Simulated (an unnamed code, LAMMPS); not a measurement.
**Glassy 69P2O5-27MgO-4Sc2O3 (mol %) (145 atoms), the geometry as built**

145 atoms (36 P, 7 Mg, 2 Sc, 100 O) placed at random at 2.46 g/cm³, melted at 4000 K for 10 ps at fixed volume with the Morse and Coulomb pair potential with partial charges (Pedone, Malavasi, Menziani, Cormack and Segre, J. Phys. Chem. B 110, 11780 (2006)). Quenched from 4000 K to 300 K at 25 K/ps and fixed volume, held 10 ps at zero pressure.

Geometry: the geometry as built. Computed with the unnamed code: Kohn-Sham DFT, PBE, PAW (set soft_2), plane waves; cutoff 420 eV, Γ point, fixed occupations; density 2.50 g/cm³.

Extended XYZ; positions in Å, forces in eV/Å, q the Löwdin charge in e:

```xyz
145
Lattice="12.550 0.000 0.000 0.000 12.550 0.000 0.000 0.000 12.550" Properties=species:S:1:pos:R:3:charge:R:1:forces:R:3 pbc="T T T"
P 4.458 7.770 0.764 2.20 -1.016 3.674 -1.416
P 12.083 5.504 8.618 2.25 2.564 0.502 -3.426
P 6.878 2.903 4.213 2.20 -2.367 -2.001 0.968
P 6.844 11.129 2.117 2.28 1.750 -1.347 1.771
P 11.274 8.114 7.225 2.26 1.187 -0.035 -2.188
P 4.113 6.461 10.471 2.23 -0.641 2.437 1.402
P 11.011 10.072 11.839 2.17 5.135 -2.801 -2.355
P 9.914 3.246 8.270 2.29 -3.400 1.159 3.726
P 4.083 0.054 2.236 2.30 -1.448 1.302 -0.970
P 8.244 9.216 0.129 2.32 1.281 -1.108 -1.298
P 10.808 9.994 3.971 2.21 -0.807 -0.463 2.338
P 6.355 8.886 4.241 2.23 -1.814 0.547 2.641
P 7.589 4.651 6.681 2.22 -3.785 -1.183 2.400
P 8.696 5.114 11.733 2.21 -0.268 -0.687 -0.779
P 2.799 12.413 12.037 2.28 -2.902 -0.518 -2.559
P 2.767 11.509 4.860 2.29 0.955 -4.230 1.014
P 5.354 1.276 10.892 2.26 -1.126 -1.877 0.341
P 9.760 10.458 8.317 2.22 -3.034 -0.303 4.576
P 0.407 9.796 1.858 2.25 1.481 1.737 -2.673
P 10.635 0.560 6.909 2.31 -2.256 -0.407 -1.682
P 1.087 0.102 7.096 2.33 2.603 1.027 1.763
P 9.193 6.719 1.671 2.22 3.795 -1.837 -1.487
P 0.076 2.085 2.927 2.22 1.942 -1.828 1.756
P 5.675 1.369 7.832 2.23 2.567 0.226 -3.725
P 7.221 7.458 10.187 2.19 -2.295 -1.279 -2.213
P 3.906 3.766 12.000 2.26 -1.205 0.468 2.069
P 5.491 11.106 6.292 2.16 4.848 1.911 -1.311
P 0.946 2.521 12.447 2.18 -3.539 0.447 0.814
P 2.853 2.676 7.627 2.26 1.360 -1.413 2.083
P 11.311 0.566 11.167 2.20 -1.576 1.551 -4.799
P 2.741 4.816 5.423 2.26 -0.030 -0.734 -0.845
P 4.010 7.023 7.336 2.20 2.853 2.864 -2.076
P 12.237 4.556 4.661 2.18 -3.764 -1.425 3.761
P 1.090 7.121 10.654 2.22 0.907 1.779 1.339
P 1.924 7.084 2.394 2.23 -1.542 -0.046 2.595
P 5.481 9.955 9.149 2.19 -1.630 4.146 3.232
Mg 9.288 7.058 4.685 1.64 1.793 0.474 -0.697
Mg 4.497 3.500 2.701 1.64 -0.326 -1.429 0.848
Mg 12.167 5.662 0.490 1.64 0.814 0.303 -0.067
Mg 1.785 8.366 5.457 1.65 -0.164 -0.260 0.297
Mg 6.274 5.920 2.603 1.64 0.767 0.967 0.183
Mg 8.367 2.036 11.290 1.66 1.373 0.273 -0.828
Mg 2.080 10.169 9.465 1.66 0.399 -0.359 0.577
Sc 7.918 7.957 6.963 1.34 -0.805 1.035 1.940
Sc 9.369 0.488 3.604 1.43 1.541 0.502 0.084
O 8.827 3.995 7.427 -0.73 2.013 -0.463 -0.270
O 11.518 0.629 9.654 -0.90 -0.073 -0.390 1.344
O 4.088 1.526 2.186 -0.85 0.659 0.524 0.475
O 11.525 5.784 4.284 -0.88 -0.229 1.994 -1.287
O 10.132 11.784 7.542 -0.69 0.870 2.106 -0.862
O 0.730 7.248 12.118 -0.89 -0.946 -1.208 -0.649
O 5.714 6.755 10.354 -0.72 1.458 -0.892 0.200
O 5.727 7.065 0.991 -0.96 2.401 -3.105 1.625
O 3.599 4.519 4.227 -0.91 0.092 0.142 -0.020
O 12.337 3.503 3.501 -0.76 -0.276 1.479 -1.803
O 7.911 12.139 2.275 -0.73 -0.467 0.042 -0.171
O 4.221 4.993 11.101 -0.70 0.359 -1.383 -1.235
O 11.371 6.798 8.071 -0.75 -2.114 -0.650 1.527
O 6.047 11.118 9.919 -0.89 -0.067 -0.155 -0.171
O 9.994 1.030 11.734 -0.97 -0.953 -0.235 0.802
O 5.770 7.652 3.654 -0.90 -0.106 -0.781 -0.597
O 2.237 7.115 3.889 -0.95 0.187 0.763 0.301
O 5.410 12.520 7.398 -0.78 -1.434 -1.451 0.478
O 2.425 3.275 12.239 -0.71 2.020 1.224 -0.967
O 1.915 1.067 12.222 -0.76 -0.076 0.862 0.716
O 7.925 6.224 10.976 -0.76 -1.417 0.927 -0.270
O 0.678 5.153 7.766 -0.82 0.116 -0.571 0.088
O 0.644 2.283 1.463 -0.76 1.228 0.124 -1.279
O 6.336 8.729 9.379 -0.76 1.320 -1.728 0.305
O 8.708 5.631 0.679 -0.78 -2.666 -0.192 1.216
O 3.330 12.068 3.514 -0.68 0.175 0.649 -1.272
O 2.224 10.129 4.617 -0.88 0.286 1.012 0.010
O 11.506 3.891 5.822 -0.90 1.308 -0.356 -0.722
O 9.554 10.798 9.786 -0.82 0.834 -0.210 -2.055
O 12.383 1.518 11.727 -0.73 1.037 1.304 1.269
O 4.509 9.240 0.985 -0.88 0.040 0.158 -0.170
O 4.744 2.614 11.385 -0.73 -0.170 1.728 -0.288
O 5.413 9.714 5.156 -0.77 -1.293 -1.134 -0.212
O 0.160 3.870 12.251 -0.92 0.815 -1.211 -0.252
O 5.603 10.222 7.592 -0.73 -0.116 -1.083 -2.561
O 10.854 9.366 8.078 -0.72 2.641 -0.448 0.675
O 10.672 6.599 1.454 -0.90 0.156 0.837 0.803
O 2.766 3.563 6.399 -0.72 -0.541 -0.444 -0.568
O 8.532 9.846 7.709 -0.77 -0.954 -0.674 -1.576
O 8.048 7.287 8.897 -0.72 0.138 -0.155 0.762
O 6.368 4.654 7.547 -0.83 1.299 0.165 -0.434
O 8.689 8.113 1.121 -0.72 -1.203 1.493 0.156
O 6.642 1.100 11.604 -0.87 -0.136 -0.585 0.356
O 1.235 4.828 5.039 -0.72 1.984 0.973 0.467
O 9.286 2.820 9.566 -0.89 0.213 0.080 -0.656
O 7.716 8.482 11.425 -0.68 -0.086 2.069 1.192
O 3.207 7.243 1.576 -0.76 1.287 -1.239 -0.525
O 12.190 0.486 6.873 -0.69 -0.253 0.459 -0.575
O 10.043 11.193 3.475 -0.77 -1.556 2.418 -1.018
O 1.382 11.590 8.056 -0.87 -0.160 -0.995 1.283
O 11.199 10.153 5.391 -0.90 0.862 0.526 0.628
O 11.393 1.263 2.874 -0.82 -3.299 -0.708 -0.420
O 2.766 3.037 9.031 -0.81 -1.051 1.388 0.994
O 0.089 8.176 6.622 -0.91 0.521 0.683 -0.350
O 11.478 11.577 11.560 -0.71 0.099 -2.328 1.419
O 1.352 10.886 1.582 -0.85 0.453 0.110 0.347
O 5.677 2.065 4.574 -0.89 -0.132 0.595 -0.505
O 2.467 6.401 10.587 -0.76 0.989 -2.082 -0.341
O 4.419 4.180 0.802 -0.93 0.264 -0.383 0.794
O 10.058 5.122 11.231 -0.87 2.572 -0.114 -0.153
O 3.439 12.208 0.854 -0.70 1.253 -2.340 3.320
O 10.121 8.731 3.615 -0.97 -1.460 -2.657 -0.472
O 0.124 6.133 9.899 -0.73 -1.561 -1.326 2.090
O 8.061 2.116 3.759 -0.81 2.226 -1.059 -0.808
O 11.040 4.296 8.624 -0.69 0.180 0.367 0.431
O 8.521 6.391 2.970 -0.94 -1.229 0.152 0.663
O 8.075 6.003 6.230 -0.86 1.410 2.020 -1.628
O 4.082 7.435 11.799 -0.76 -0.727 0.323 -0.635
O 2.146 11.347 11.199 -0.85 0.832 0.368 0.959
O 4.043 0.388 11.285 -0.74 3.971 0.720 -2.489
O 6.719 9.946 3.112 -0.72 0.663 1.327 -1.695
O 10.311 1.953 7.559 -0.68 1.353 -1.584 -1.088
O 5.434 7.304 6.913 -0.82 0.233 -0.787 0.462
O 7.888 3.846 11.815 -0.96 -0.467 -0.378 0.170
O 4.048 11.545 5.766 -0.73 -1.999 0.522 -0.005
O 7.610 8.633 5.037 -0.82 1.781 -0.946 0.342
O 12.080 10.032 3.046 -0.76 0.905 0.180 0.835
O 1.304 8.344 9.842 -0.95 -0.373 1.926 -0.903
O 10.062 7.855 6.349 -0.88 -1.682 -0.574 -0.172
O 3.951 6.681 8.863 -0.71 -0.642 -1.146 0.453
O 4.293 2.085 7.493 -0.76 0.780 0.110 -1.536
O 5.585 1.393 9.386 -0.72 -0.652 0.171 2.986
O 7.017 1.884 7.405 -0.78 -1.985 -0.080 0.880
O 5.489 11.892 2.170 -0.69 -0.752 -0.309 -0.459
O 7.307 3.813 5.402 -0.76 1.442 0.739 0.188
O 9.581 9.967 12.375 -0.70 -4.173 1.078 1.988
O 6.430 3.934 3.151 -1.06 -0.910 2.553 -2.153
O 1.148 1.504 3.775 -0.92 0.900 -0.217 0.145
O 3.989 9.746 9.418 -0.99 -0.113 -0.568 -0.466
O 11.176 8.877 10.913 -0.77 0.128 2.650 1.324
O 3.419 5.831 6.406 -0.72 -0.929 -0.836 -0.476
O 7.327 10.238 0.835 -0.68 -0.878 0.055 -1.322
O 6.697 11.689 5.573 -0.84 -0.946 -0.717 0.436
O 11.969 9.770 0.601 -0.76 -1.495 -0.662 -0.578
O 10.030 0.666 5.535 -0.72 0.560 -0.102 0.766
O 1.142 5.892 2.000 -0.90 -0.714 -0.733 -1.104
O 1.141 8.446 2.148 -0.75 -0.829 0.038 -0.623
O 1.745 12.222 5.775 -0.70 -0.327 0.851 -2.679
O 3.171 8.207 6.933 -0.93 -1.813 0.013 0.205
O 1.858 1.450 7.374 -0.74 -1.054 -0.381 -0.472
```

The quench rate of 25 K/ps is many orders above laboratory rates, so the cell is likely richer in defects and strain than a real sample. The force components of 1.5 eV/Å r.m.s. hold both thermal displacement and the mismatch between the potential that made the cell and DFT. The network of bonds at the start is that of the classical potential that made the cell, and needn't be the one that DFT or experiment would give. Only the Γ point is sampled, in a cell whose shortest periodic width is 13 Å. The Löwdin charges lack the electrons that the projection spills, 0.100 e an atom on average.

The r.m.s. force component is 1.49 eV/Å; the longest force, 6.31 eV/Å, acts on P7.

Measured cost: 12 s on 8 threads of AMD EPYC 9R45 (Zen 5), shared host (unnamed code, SCF and DOS, PBE, Mg7Sc2P36O100, 145 atoms, k-mesh 1×1×1, cutoff 420 eV).

[Logs are printed without paths, hosts, clocks, repeated set-up lines and the standing remarks that a program may print on its own settings, such as how far it seeks lower states.]

[Hosts, paths, dates, database ids (printed as entryN), source tags and the programs' standing remarks are cut or masked in the printed files.]
